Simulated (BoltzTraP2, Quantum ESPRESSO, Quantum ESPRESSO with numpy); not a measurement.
### AlP: polar coupling, polarons and model mobilities

It takes space group F-43m (No. 216, cubic). The conventional cell has a = 5.451 Å, b = 5.451 Å, c = 5.451 Å, α = 90.00°, β = 90.00°, γ = 90.00°. Nearest to Al lie 4 P at 2.36 Å. Nearest to P lie 4 Al at 2.36 Å. Farther neighbours are not listed.

```yaml
method: DFT PBEsol, scalar-relativistic, plane waves, PseudoDojo norm-conserving pseudopotentials
program: Quantum ESPRESSO 7.5 and Quantum ESPRESSO with numpy post-processing
settings_of_one_run: cutoff 44 Ry, 8×8×8 k-mesh, fixed occupations, acoustic sum rule “simple”, q direction (1, 0, 0)
notes: The database entry behind the starting cell differs from later determinations by our own check (0.1 to 0.3 % short, probably kX units). The continuum model cannot tell whether a carrier traps itself on a few atoms, as holes do in many halides and oxides. Two models stand side by side: the polaron model dresses the carrier and counts polar modes alone, while the relaxation-time model keeps the bare mass and adds acoustic and impurity scattering, so their mobilities need not agree. Hellwarth’s formula also reads low where kT is well under the phonon energy, by about 3kT/2ħω. These are closed-form models on parabolic, isotropic bands, good for trends. They leave out intervalley, optical deformation and piezoelectric scattering, so where polar coupling is weak the mobilities can be several times too high, for holes up to ten times. Semilocal functionals usually give gaps that are too small, and light masses that are too light along with them. Without spin–orbit coupling the valence top is threefold; the coupling would split off one band and change the heavy-hole masses.
electron_polaron: α = 0.209, binding 12.9 meV, Hellwarth mobility (polar modes) 668 cm²/Vs at 300 K
hole_polaron: α = 0.37, binding 22.9 meV, Hellwarth mobility (polar modes) 217 cm²/Vs at 300 K
electron_mobility_model_300_k_1e17_cm_minus3: 720 cm²/Vs
hole_mobility_model_300_k_1e17_cm_minus3: 152 cm²/Vs
electron_hydrogenic_level: 37.7 meV, effective-mass donor or acceptor, conductivity mass and static constant
electron_bohr_radius: 17.9 Å
hole_hydrogenic_level: 63.4 meV, effective-mass donor or acceptor, conductivity mass and static constant
hole_bohr_radius: 10.7 Å
froehlich_estimate_of_the_gap_shift: -35.5 meV, zero-point, weak-coupling estimate
wannier_exciton_binding: 37, 23.7 meV, with eps_inf and with eps_static
```

The relaxation-time mobilities include in-scattering, computed again from the inputs after a first pass without it. Both carriers couple weakly to the polar modes (α under 1), and a band picture holds.

Measured cost of this study's runs, whether or not they are used above (AlP, 2 atoms), on shared hosts:

| program | run | level | k-mesh | cutoff | dense mesh | hardware | runs | wall time |
| --- | --- | --- | --- | --- | --- | --- | --- | --- |
| Quantum ESPRESSO's pw.x | SCF | PBEsol | 6×6×6 to 8×8×8 | 26 Ry to 44 Ry | – | 8 MPI ranks of Arm Neoverse V2 | 9 | 0.97 to 1.7 s each |
| Quantum ESPRESSO's pw.x | states at fixed density | PBEsol | 18×18×18 to 20×20×20 | 26 Ry to 44 Ry | 18×18×18 to 20×20×20 | 8 MPI ranks of Arm Neoverse V2 | 4 | 2.8 to 9.3 s each |
| Quantum ESPRESSO's pw.x | bands at fixed density | PBEsol | – | 26 Ry to 44 Ry | – | 8 MPI ranks of Arm Neoverse V2 | 10 | 0.87 to 4.6 s each |
| BoltzTraP2 | BoltzTraP2 interpolation and integration | PBEsol | – | – | 18×18×18 to 20×20×20 | 8 threads of Arm Neoverse V2 | 4 | 3.9 to 4.7 s each |
| Quantum ESPRESSO's pw.x | relaxation of atoms | PBEsol | 8×8×8 | 44 Ry | – | 8 MPI ranks of Arm Neoverse V2 | 2 | 4 to 4.3 s each |
| Quantum ESPRESSO's ph.x | phonons by linear response | PBEsol | 8×8×8 | 44 Ry | – | 8 MPI ranks of Arm Neoverse V2 | 1 | 6.4 s |
| Quantum ESPRESSO's dynmat.x | zone-centre modes, IR and Raman | PBEsol | 8×8×8 | 44 Ry | – | 1 thread of Arm Neoverse V2 | 2 | 0.45 s each |
| Quantum ESPRESSO's pw.x | SCF | LDA | 8×8×8 | 44 Ry | – | 8 MPI ranks of Arm Neoverse V2 | 5 | 1.2 to 1.7 s each |
| Quantum ESPRESSO's pw.x | states at fixed density | LDA | 18×18×18 | 44 Ry | 18×18×18 | 8 MPI ranks of Arm Neoverse V2 | 1 | 4.4 s |
| Quantum ESPRESSO's pw.x | bands at fixed density | LDA | – | 44 Ry | – | 8 MPI ranks of Arm Neoverse V2 | 7 | 0.86 to 2.9 s each |
| BoltzTraP2 | BoltzTraP2 interpolation and integration | LDA | – | – | 18×18×18 | 8 threads of Arm Neoverse V2 | 1 | 4 s |
| Quantum ESPRESSO's pw.x | relaxation of atoms | LDA | 8×8×8 | 44 Ry | – | 8 MPI ranks of Arm Neoverse V2 | 2 | 3.7 to 4 s each |
| Quantum ESPRESSO's pw.x | SCF | PBE | 8×8×8 | 44 Ry to 45 Ry | – | 8 MPI ranks of Arm Neoverse V2 | 6 | 1.3 to 2.8 s each |
| Quantum ESPRESSO's pw.x | states at fixed density | PBE | 18×18×18 | 44 Ry to 45 Ry | 18×18×18 | 8 MPI ranks of Arm Neoverse V2 | 2 | 4.3 to 5.2 s each |
| Quantum ESPRESSO's pw.x | bands at fixed density | PBE | – | 44 Ry to 45 Ry | – | 8 MPI ranks of Arm Neoverse V2 | 8 | 0.87 to 3.3 s each |
| BoltzTraP2 | BoltzTraP2 interpolation and integration | PBE | – | – | 18×18×18 | 8 threads of Arm Neoverse V2 | 2 | 4.1 to 4.3 s each |
| Quantum ESPRESSO's pw.x | relaxation of atoms | PBE | 8×8×8 | 44 Ry | – | 8 MPI ranks of Arm Neoverse V2 | 2 | 4.2 to 4.3 s each |
| Quantum ESPRESSO's pw.x | SCF | PBEsol, spin-orbit | 8×8×8 | 44 Ry | – | 8 MPI ranks of Arm Neoverse V2 | 1 | 3 s |
| Quantum ESPRESSO's pw.x | states at fixed density | PBEsol, spin-orbit | 16×16×16 | 44 Ry | 16×16×16 | 8 MPI ranks of Arm Neoverse V2 | 1 | 15 s |
| Quantum ESPRESSO's pw.x | bands at fixed density | PBEsol, spin-orbit | – | 44 Ry | – | 8 MPI ranks of Arm Neoverse V2 | 1 | 12 s |
| Quantum ESPRESSO's pw.x | cell relaxation | PBEsol | 8×8×8 | 44 Ry | – | 8 MPI ranks of Arm Neoverse V2 | 1 | 3.5 s |
| Quantum ESPRESSO's pw.x | SCF (altered settings) | PBEsol | 8×8×8 | 11 Ry | – | 8 MPI ranks of Arm Neoverse V2 | 1 | 0.74 s |
| Quantum ESPRESSO's pw.x | states at fixed density (altered settings) | PBEsol | 18×18×18 | 11 Ry | 18×18×18 | 8 MPI ranks of Arm Neoverse V2 | 1 | 1.1 s |
| Quantum ESPRESSO's pw.x | bands at fixed density (altered settings) | PBEsol | – | 11 Ry | – | 8 MPI ranks of Arm Neoverse V2 | 1 | 0.94 s |
| BoltzTraP2 | BoltzTraP2 interpolation and integration (altered settings) | PBEsol | – | – | 18×18×18 | 8 threads of Arm Neoverse V2 | 1 | 4.9 s |

Each time is that of one step. Some steps read the files of earlier runs, which need not all be listed here.

[Launcher and loader lines and one remark on files are left out of these logs.]

[Logs are printed without paths, hosts, clocks, repeated set-up lines and the standing remarks that a program may print on its own settings, such as how far it seeks lower states.]

[Hosts, paths, dates, database ids (printed as entryN), source tags and the programs' standing remarks are cut or masked in the printed files.]
